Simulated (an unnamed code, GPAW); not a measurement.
# Optical response of a layer of PtSeS (model structure), part 2 of 2

Wanted: the polarisability per area and the absorbance of a PtSeS (model structure) sheet. The cell was made here by substitution or stacking, whether or not such a phase is known. The cell is first relaxed with the unnamed code.

GPAW 26.7.0; DFT, LDA, plane-wave PAW (GPAW data sets), scalar-relativistic, RPA, optical limit.

So far: Set-up; Relaxation.

## (3) Ground state

The self-consistent density comes first; it also tells whether there is a gap, which decides the occupations and the need for a Drude term.

This step: DFT, LDA, plane-wave PAW (GPAW data sets), scalar-relativistic, ground state (GPAW 26.7.0).

The cell differs from the one that the last finished run ended in (c 28.680 → 18.531 Å).

gs.py

```python
from ase import Atoms
from ase.dft.bandgap import bandgap
from gpaw import GPAW, PW, FermiDirac

atoms = Atoms(['Pt', 'Se', 'S'],
              cell=[[3.58988399, 0.00000000, 0.00000000],
                    [-1.79494200, 3.10893073, 0.00000000],
                    [0.00000000, 0.00000000, 18.53100000]],
              scaled_positions=[[0.33333333, 0.66666667, 0.50366969],
                                [0.66666667, 0.33333333, 0.43227922],
                                [0.00000000, 0.00000000, 0.56772078]],
              pbc=[True, True, False])
atoms.calc = GPAW(mode=PW(450), xc='LDA', kpts={'size': (7, 7, 1), 'gamma': True},
                  occupations=FermiDirac(0.05), maxiter=150, txt='gs.txt')
print('energy (eV)', atoms.get_potential_energy())
print('Fermi level (eV)', atoms.calc.get_fermi_level())
print('valence electrons', atoms.calc.get_number_of_electrons())
print('gap (eV)', bandgap(atoms.calc, output=None)[0])
print('direct gap (eV)', bandgap(atoms.calc, direct=True, output=None)[0])
atoms.calc.write('gs.gpw')
```

Command:

```console
> OMP_NUM_THREADS=1 python gs.py
```

Numbers of over 12 decimals in the logs are rounded to 6 here.

Log:

```text
__  _  _
 | _ |_)|_||  |
 |__||  | ||/\| - 26.7.0

Versions:
  Python: 3.12.14
  ASE:    3.29.0
  Numpy:  2.5.5
  Scipy:  1.18.1
  Libxc:  7.0.0

Input parameters:
  mode=PW(ecut=450.000000),
  kpts=MonkhorstPack(size=(7, 7, 1), gamma=True),
  maxiter=150,
  occupations=Occupations(name='fermi-dirac', width=0.05, fixmagmom=False),
  xc=XC(name='LDA')

Diagonalizing LCAO Hamiltonian
Converting LCAO to pw mode

       S Pt

            Se

Atoms  # Å, Bohr magnetons
|   | symbol |         x |        y |         z |    initial magnetic moments |
| 0 |     Pt | -0.000000 | 2.072620 |  9.333503 | ( 0.0000,  0.0000,  0.0000) |
| 1 |     Se |  1.794942 | 1.036310 |  8.010566 | ( 0.0000,  0.0000,  0.0000) |
| 2 |      S |  0.000000 | 0.000000 | 10.520434 | ( 0.0000,  0.0000,  0.0000) |

Unit cell  # Å
| periodic |         x |        y |         z |   lengths |     angles |
|      yes |  3.589884 | 0.000000 |  0.000000 |  3.589884 |  90.000000 |
|      yes | -1.794942 | 3.108931 |  0.000000 |  3.589884 |  90.000000 |
|       no |  0.000000 | 0.000000 | 18.531000 | 18.531000 | 120.000000 |

Number of symmetries: 2
Symmetry operations  # r_c * U_cc + t_c -> r_c
|   | kind |            matrix            |
| 0 |  E   |  1, 0, 0,  0, 1, 0,  0, 0, 1 |
| 1 |  σ   |  0,-1, 0, -1, 0, 0,  0, 0, 1 |

BZ-sampling:
  Number of BZ points: 49
  Number of IBZ points: 16

  Monkhorst-Pack size: [7, 7, 1]
  Monkhorst-Pack shift: [0, 0, 0]

K-points  # in reciprocal-cell coordinates
|     |                                coordinates |     weight |
|   0 | (  0.00000000,   0.00000000,   0.00000000) | 0.02040816 |
|   1 | (  0.14285714,  -0.14285714,   0.00000000) | 0.04081633 |
|   2 | (  0.14285714,   0.00000000,   0.00000000) | 0.08163265 |
|   3 | (  0.14285714,   0.14285714,   0.00000000) | 0.04081633 |
|   4 | (  0.28571429,  -0.28571429,   0.00000000) | 0.04081633 |
|   5 | (  0.28571429,  -0.14285714,   0.00000000) | 0.08163265 |
|   6 | (  0.28571429,   0.00000000,   0.00000000) | 0.08163265 |
|   7 | (  0.28571429,   0.14285714,   0.00000000) | 0.08163265 |
|   8 | (  0.28571429,   0.28571429,   0.00000000) | 0.04081633 |
|   9 | (  0.42857143,  -0.42857143,   0.00000000) | 0.04081633 |
| ... |                                            |            |
|  15 | (  0.42857143,   0.42857143,   0.00000000) | 0.04081633 |

Plane wave coefficients: 4494
Cutoff: 450.000000 eV

Spin-components: 1 (collinear spins)
Bands:           20
Projectors:      16
Spin-degeneracy: 2
Datatype:        complex128

Parallelization:
  kpt:    1
  domain: 1
  band:   1

Density:
  Valence electrons: 28.0
  Components: 1
  Grid points: [18 18 96]
  Charge: 0.0  # |e|

Potential:
  Grid points: [18 18 96]

species:
  Pt:
    name:    Platinum
    id:
    Z:       78.0
    valence: 16
    core:    62
    charge:  0.0  # [|e|]
    compensation charges:
      type: gauss
      rc: 0.41  # [Å]
      lmax: 2
    cutoffs:
      filter: 2.26  # [Å]
      core: 2.26  # [Å]
    projectors
    | kind |    occ | energy [eV] | rcut [Å] |
    |   6s |  1.000 |      -5.930 |    1.307 |
    |   5p |  6.000 |     -56.318 |    1.371 |
    |   6p |  0.000 |      -0.962 |    1.371 |
    |   5d |  9.000 |      -6.387 |    1.307 |
    |    s |        |      21.281 |    1.307 |
    |    d |        |      20.825 |    1.307 |

    Using partial waves for Pt as LCAO basis

  Se:
    name:    Selenium
    id:
    Z:       34.0
    valence: 6
    core:    28
    charge:  0.0  # [|e|]
    compensation charges:
      type: gauss
      rc: 0.27  # [Å]
      lmax: 2
    cutoffs:
      filter: 1.77  # [Å]
      core: 2.67  # [Å]
    projectors
    | kind |    occ | energy [eV] | rcut [Å] |
    |   4s |  2.000 |     -17.472 |    0.847 |
    |   4p |  4.000 |      -6.656 |    1.005 |
    |    s |        |       9.739 |    0.847 |
    |    p |        |      20.555 |    1.005 |
    |    d |        |       0.000 |    0.847 |

    Using partial waves for Se as LCAO basis

  S:
    name:    Sulfur
    id:
    Z:       16.0
    valence: 6
    core:    10
    charge:  0.0  # [|e|]
    compensation charges:
      type: gauss
      rc: 0.24  # [Å]
      lmax: 2
    cutoffs:
      filter: 1.77  # [Å]
      core: 1.66  # [Å]
    projectors
    | kind |    occ | energy [eV] | rcut [Å] |
    |   3s |  2.000 |     -17.278 |    0.974 |
    |   3p |  4.000 |      -7.106 |    0.979 |
    |    s |        |       9.933 |    0.974 |
    |    p |        |      20.105 |    0.979 |
    |    d |        |       0.000 |    0.900 |

    Using partial waves for S as LCAO basis

Reference energy: -576938.506453  # eV

eigensolver:
  PPCG
  Converge bands: occupied
  niter=2

density mixing:
  MSR1-Mixer
  Pratt-step length: 0.05
  Maximum mixing coefficient: 0.75
  Old densities: 10
  SVD Regularization: 0.005
  Good broyden scale: 1.0
  Trust region scale: 1.0
  Backstep threshold: 4.0
  History deletion threshold: 6.0
  Fourier metric: weight=20.0, sigma=0.015

occupation numbers:
  Fermi-Dirac:
    width: 0.0500  # eV

poisson solver:
  ecut: 3600.000000  # eV

xc functional:
  name: None

convergence criteria:
- Maximum [total energy] change in last 3 cyles: 0.0005 eV / valence electron
- Maximum integral of absolute [dens]ity change: 0.0001 electrons / valence electron
- Maximum integral of absolute [eigenst]ate change: 4e-08 eV^2 / valence electron
maximum number of iterations: 150

SCF iterations
|iter     |      energy | eigst |  dens |
|iter:   1||  -18.998551 | +0.28 |       |
|iter:   2||  -18.608632 | -1.15 | -1.10 |
|iter:   3||  -17.770454 | -1.08 | -1.15 |
|iter:   4||  -17.735030 | -2.35 | -1.69 |
|iter:   5||  -17.753225 | -2.28 | -1.90 |
|iter:   6||  -17.712439 | -2.51 | -1.88 |
|iter:   7||  -17.712154 | -3.97 | -2.78 |
|iter:   8||  -17.712127c| -4.56 | -3.16 |
|iter:   9||  -17.712129c| -5.21 | -3.90 |
|iter:  10||  -17.712129c| -5.70 | -4.61c|
|iter:  11||  -17.712130c| -6.19 | -4.87c|
|iter:  12||  -17.712130c| -6.64 | -5.32c|
|iter:  13||  -17.712130c| -7.12 | -6.06c|
|iter:  14||  -17.712130c| -7.46c| -6.35c|

Converged in 14 steps
Energy contributions relative to reference atoms: (reference = -576938.506453)

Energy contributions:
  Kinetic:           6.696046
  Coulomb:          -8.495909
  Zero:             -0.548693
  External:          0.000000
  Xc:              -15.363573
  Entropy:          -0.000000
  Spinorbit:         0.000000
  ----------------------------
  Free energy:     -17.712130
  Extrapolated:    -17.712130

dipole moment: (-6.047523, -9.792460, -0.057026)  # |e|*Ang

Fermi level: -1.748
Eigenvalues  # (at kpt = [0.000, 0.000, 0.000])
| band index |      eig [eV] | occ [0-2] |
|          0 |       -55.553 |     2.000 |
|        ... |               |           |
|          6 |        -8.226 |     2.000 |
|          7 |        -7.979 |     2.000 |
|          8 |        -5.664 |     2.000 |
|          9 |        -5.663 |     2.000 |
|         10 |        -3.790 |     2.000 |
|         11 |        -3.220 |     2.000 |
|         12 |        -2.702 |     2.000 |
|         13 |        -2.702 |     2.000 |
|         14 |         0.649 |     0.000 |
|         15 |         0.649 |     0.000 |
|         16 |         2.325 |     0.000 |
|         17 |         2.984 |     0.000 |
|         18 |         3.424 |     0.000 |
|         19 |         3.635 |     0.000 |

Gap: 1.618 eV
Transition (v -> c):
  (s=0, k=3, n=13, [0.14, 0.14, 0.00]) -> (s=0, k=8, n=14, [0.29, 0.29, 0.00])
Direct/indirect transitions are different
Direct gap: 1.807 eV
Transition at: (s=0, k=5, n=13, [0.29, -0.14, 0.00])
vacuum-level: 3.610  # V

--- standard output ---
energy (eV) -17.712130
Fermi level (eV) -1.748252
valence electrons 28.0
gap (eV) 1.618182
direct gap (eV) 1.806687
```

Numbers from this step:

| Item | Value |
| --- | --- |
| energy | -17.71 eV |
| Fermi energy | -1.748 eV |
| gap on the k-mesh | 1.618 eV |
| direct gap on the mesh | 1.807 eV |
| electrons | 28 |

There is a gap, 1.62 eV on this mesh (points off the mesh can give less), so no carriers' term is needed.

## (4) Bands for the response

The response needs many more empty bands than the density does.

This step: DFT, LDA, plane-wave PAW (GPAW data sets), scalar-relativistic, bands at fixed density (GPAW 26.7.0).

nscf.py

```python
from ase.dft.bandgap import bandgap
from gpaw import GPAW, FermiDirac

calc = GPAW('gs.gpw').fixed_density(kpts={'size': (18, 18, 1), 'gamma': True}, nbands=33, convergence={'bands': 27},
                                    occupations=FermiDirac(0.001), txt='nscf.txt')
print('gap (eV)', bandgap(calc, output=None)[0])
print('direct gap (eV)', bandgap(calc, direct=True, output=None)[0])
calc.write('full.gpw', mode='all')
```

Command:

```console
> OMP_NUM_THREADS=1 python nscf.py
```

Log:

```text
Diagonalizing LCAO Hamiltonian
Converting LCAO to pw mode
convergence criteria:
- Maximum integral of absolute [eigenst]ate change: 4e-08 eV^2 / valence electron
maximum number of iterations: 150

SCF iterations
|iter     |      energy | eigst |  dens |
|iter:   1||             | +2.51 |       |
|iter:   2||             | +0.97 |       |
|iter:   3||             | -0.35 |       |
|iter:   4||             | -1.79 |       |
|iter:   5||             | -3.00 |       |
|iter:   6||             | -3.97 |       |
|iter:   7||             | -4.94 |       |
|iter:   8||             | -5.79 |       |
|iter:   9||             | -6.67 |       |
|iter:  10||             | -7.34 |       |
|iter:  11||             | -7.79c|       |
SCF steps: 11
  __  _  _
 | _ |_)|_||  |
 |__||  | ||/\| - 26.7.0

Versions:
  Python: 3.12.14
  ASE:    3.29.0
  Numpy:  2.5.5
  Scipy:  1.18.1
  Libxc:  7.0.0

Input parameters:
  mode=PW(ecut=450.000000),
  convergence={'bands': 27},
  gpts=array([18, 18, 96]),
  kpts=MonkhorstPack(size=(18, 18, 1), gamma=True),
  maxiter=150,
  nbands=33,
  occupations=Occupations(name='fermi-dirac', width=0.001, fixmagmom=False),
  parallel={},
  xc=XC(name='LDA')

--- standard output ---
gap (eV) 1.502289
direct gap (eV) 1.606201
```

Numbers from this step:

| Item | Value |
| --- | --- |
| gap on the k-mesh | 1.502 eV |
| direct gap on the mesh | 1.606 eV |

## (5) Dielectric function, RPA

Transitions between filled and empty bands, summed over the zone, give the optical response, so mesh, band count and broadening shape it.

The induced potential is part of this response.

This step: DFT, LDA, plane-wave PAW (GPAW data sets), scalar-relativistic, RPA, optical limit (GPAW 26.7.0).

df.py

```python
from gpaw.response.df import DielectricFunction

df = DielectricFunction('full.gpw', frequencies={'type': 'nonlinear', 'domega0': 0.03, 'omega2': 8},
                        ecut=50,
                        eta=0.05,
                        nbands=27,
                        truncation='2D',
                        txt='df.txt')
for direction in ['x', 'z']:
    df.get_polarizability(xc='RPA', direction=direction, filename=f'df_{direction}.csv')
```

Command:

```console
> OMP_NUM_THREADS=1 python df.py
```

Log:

```text
Using integrator: PointIntegrator
NonLinearFrequencyDescriptor(from 0.000 to 65.973 eV, 499 points)
Nonperiodic BCs:  [False False  True]
Using integrator: PointIntegrator
NonLinearFrequencyDescriptor(from 0.000 to 65.973 eV, 499 points)
Nonperiodic BCs:  [False False  True]

Calculating chi0 body with:
    Ground state adapter containing:
    Number of spins: 1
    Number of kpoints: 324
    Number of irreducible kpoints: 91
    Number of completely occupied states: 14
    Number of partially occupied states: 14

    Linear response parametrization:
    q_c: [0.0, 0.0, 0.0]
    Number of frequency points: 499
    Planewave cutoff: 50.0
    Number of bands: 27
    Number of planewaves: 153
    Broadening (eta): 0.05

Integrating chi0 body.

Symmetries of q_c:
    Direct symmetries (Uq -> q): 2
    Indirect symmetries (TUq -> q): 2
In total 4 allowed symmetries.

91 groups of equivalent kpoints. 71.913580% reduction.

Integral kind: spectral function

Calculating chi0 optical extensions with:
    Ground state adapter containing:
    Number of spins: 1
    Number of kpoints: 324
    Number of irreducible kpoints: 91
    Number of completely occupied states: 14
    Number of partially occupied states: 14

    Linear response parametrization:
    Number of frequency points: 499
    Planewave cutoff: 50.0
    Number of bands: 27
    Number of planewaves: 153
    Broadening (eta): 0.05
Integrating chi0 head and wings.

Symmetries of q_c:
    Direct symmetries (Uq -> q): 2
    Indirect symmetries (TUq -> q): 2
In total 4 allowed symmetries.

91 groups of equivalent kpoints. 71.913580% reduction.

Integral kind: spectral function wings
```

Numbers from this step:

- static polarisability along x: 6.291 Å

Some rows of df_x.csv (energy; Re and Im without local fields; Re and Im with them):

```text
0.000000, 7.046183, 0.000000, 6.291124, 0.000000
0.181693, 7.085074, 0.021628, 6.324060, 0.018312
0.366838, 7.208701, 0.045908, 6.428685, 0.038829
0.555532, 7.435857, 0.076086, 6.620641, 0.064230
0.747880, 7.802885, 0.117977, 6.930036, 0.099293
0.943989, 8.381612, 0.184237, 7.416052, 0.154351
1.143969, 9.331533, 0.309809, 8.209193, 0.257696
1.347938, 11.105762, 0.639843, 9.676457, 0.525526
1.556014, 15.584590, 3.165235, 13.320625, 2.528325
1.768324, 13.669505, 11.629872, 12.017471, 9.291426
1.984998, 7.646977, 10.867998, 6.835079, 9.119194
2.206172, 2.654347, 13.850446, 3.216669, 11.911862
2.431988, -0.196959, 7.113890, 0.028429, 6.264943
2.662593, 3.563192, 7.138891, 3.275555, 5.374636
2.898142, 1.687490, 8.072455, 2.201983, 6.461223
3.138794, -2.963906, 5.912310, -1.883199, 6.028104
3.384719, -2.673411, 5.820163, -1.359636, 6.195531
3.636090, -0.407782, 4.101472, 0.056767, 3.887674
3.893091, -0.761057, 4.895608, 0.003574, 4.818462
4.155914, -1.606565, 2.781938, -1.361269, 2.992361
4.424758, -0.111277, 2.793160, 0.125120, 2.701516
4.699832, -1.433656, 1.846970, -1.370036, 2.065930
4.981356, 0.217206, 1.973449, 0.328352, 1.985282
5.269559, 0.510325, 1.758337, 0.571566, 1.772176
5.564682, 0.058712, 1.643724, -0.026233, 1.811110
```

The absorbance of the free sheet, E ∥ x has structure finer than the step of the table below, so its rows give means over 0.2 eV, whole bins alone (the curve runs from 0 to 5.61 eV). Peaks (eV: height): 1.84: 13.6, 2.24: 14.3, 3.06: 13.6, 3.38: 11.7, 3.94: 11.2, 4.52: 9.22, 5.47: 7.78.

Sum at mesh points, not converged in k; values under the direct gap are tails of Lorentzian lines. Table of absorbance of the free sheet, E ∥ x by photon energy; means over each step:

photon energy (eV), absorbance of the free sheet, E ∥ x (%) and a bar:
```
      0.2        0.0 
      0.4        0.0 
      0.6        0.0 
      0.8        0.1 
      1.0        0.1 
      1.2        0.2 #
      1.4        0.7 #
      1.6        4.3 #########
      1.8       11.0 ########################
      2.0       11.4 #########################
      2.2       13.6 ##############################
      2.4       10.0 ######################
      2.6        7.7 #################
      2.8       10.3 #######################
      3.0       12.6 ############################
      3.2       10.0 ######################
      3.4       10.2 ######################
      3.6        7.9 #################
      3.8        9.6 #####################
      4.0       10.1 ######################
      4.2        7.1 ################
      4.4        7.2 ################
      4.6        8.1 ##################
      4.8        4.9 ###########
      5.0        6.1 ##############
      5.2        6.0 #############
      5.4        7.3 ################
```

The Im polarisability per area has structure finer than the step of the table below, so its rows give means over 0.1 eV, whole bins alone (the curve runs from 0 to 5.61 eV). Peaks (eV: height): E ∥ x 1.84: 13.5, 2.21: 11.9, 3.06: 8.10, 3.34: 6.26; E ∥ z 2.51: 0.100, 2.74: 0.0695, 3.30: 0.0492, 4.38: 0.0744, 4.52: 0.0725.

Sum at mesh points, not converged in k; values under the direct gap are tails of Lorentzian lines. Im polarisability per area against photon energy; means over each step:

```csv
photon energy (eV),E ∥ x (Å),E ∥ z (Å)
0.1,0.00990,6.0e-5
0.2,0.0203,1.2e-4
0.3,0.0312,1.9e-4
0.4,0.0429,2.5e-4
0.5,0.0561,3.2e-4
0.6,0.0714,4.0e-4
0.7,0.0896,4.9e-4
0.8,0.112,5.9e-4
0.9,0.140,7.0e-4
1.0,0.177,8.3e-4
1.1,0.229,0.00100
1.2,0.307,0.00122
1.3,0.437,0.00154
1.4,0.695,0.00205
1.5,1.49,0.00325
1.6,4.14,0.00664
1.7,8.18,0.0128
1.8,11.1,0.0189
1.9,11.2,0.0232
2.0,9.70,0.0330
2.1,11.3,0.0460
2.2,11.5,0.0493
2.3,10.2,0.0533
2.4,6.96,0.0822
2.5,5.53,0.0954
2.6,4.63,0.0681
2.7,6.20,0.0604
2.8,6.37,0.0612
2.9,6.68,0.0481
3.0,7.72,0.0398
3.1,7.16,0.0335
3.2,4.97,0.0398
3.3,5.74,0.0473
3.4,5.54,0.0378
3.5,3.73,0.0325
3.6,3.74,0.0325
3.7,4.16,0.0388
3.8,4.32,0.0508
3.9,4.79,0.0577
4.0,4.55,0.0633
4.1,3.43,0.0636
4.2,2.78,0.0682
4.3,2.60,0.0686
4.4,2.64,0.0671
4.5,3.35,0.0665
4.6,3.15,0.0585
4.7,2.12,0.0506
4.8,1.61,0.0278
4.9,1.73,0.0211
5.0,2.07,0.0188
5.1,2.23,0.0143
5.2,1.83,0.0130
5.3,2.00,0.0131
5.4,2.37,0.0129
5.5,2.22,0.0162
```

## (6) What came out

```yaml
static_polarisability_along_x: 6.29 Å
```

In words: At this level (LDA, RPA) the PtSeS sheet has a static in-plane polarisability of 6.29 Å and absorbs 14.1 % of green light at normal incidence. On the mesh the gap is 1.50 eV and the least direct gap 1.61 eV, so on this mesh the band edges lie at different points. Excitons and phonon-assisted transitions are missing; LDA gaps are as a rule too small, which pulls the onset down and the polarisability up. Spin-orbit coupling is left out although heavy atoms are present. The curves end at 6 eV, about where the summed bands run out. GPAW gives the polarisability directly, with the Coulomb interaction cut off across the sheet. In this version of GPAW the matrix elements of the optical limit are incomplete, which can lower ε − 1 by up to a tenth where first-row anions or d states rule, and shift it by more in d metals. The sum runs over mesh points 0.11 Å⁻¹ apart with no interpolation, so peaks are partly noise of the mesh and static values carry its error. Besides steps told in other documents, this task had 1 run with a known fault of program or setting; those not told in a step above aren't shown.

[Machine, clock and banner lines and Python warnings are left out of the logs.]

[Logs are printed without paths, hosts, clocks, repeated set-up lines and the standing remarks that a program may print on its own settings, such as how far it seeks lower states.]

[Hosts, paths, dates, database ids (printed as entryN), source tags and the programs' standing remarks are cut or masked in the printed files.]
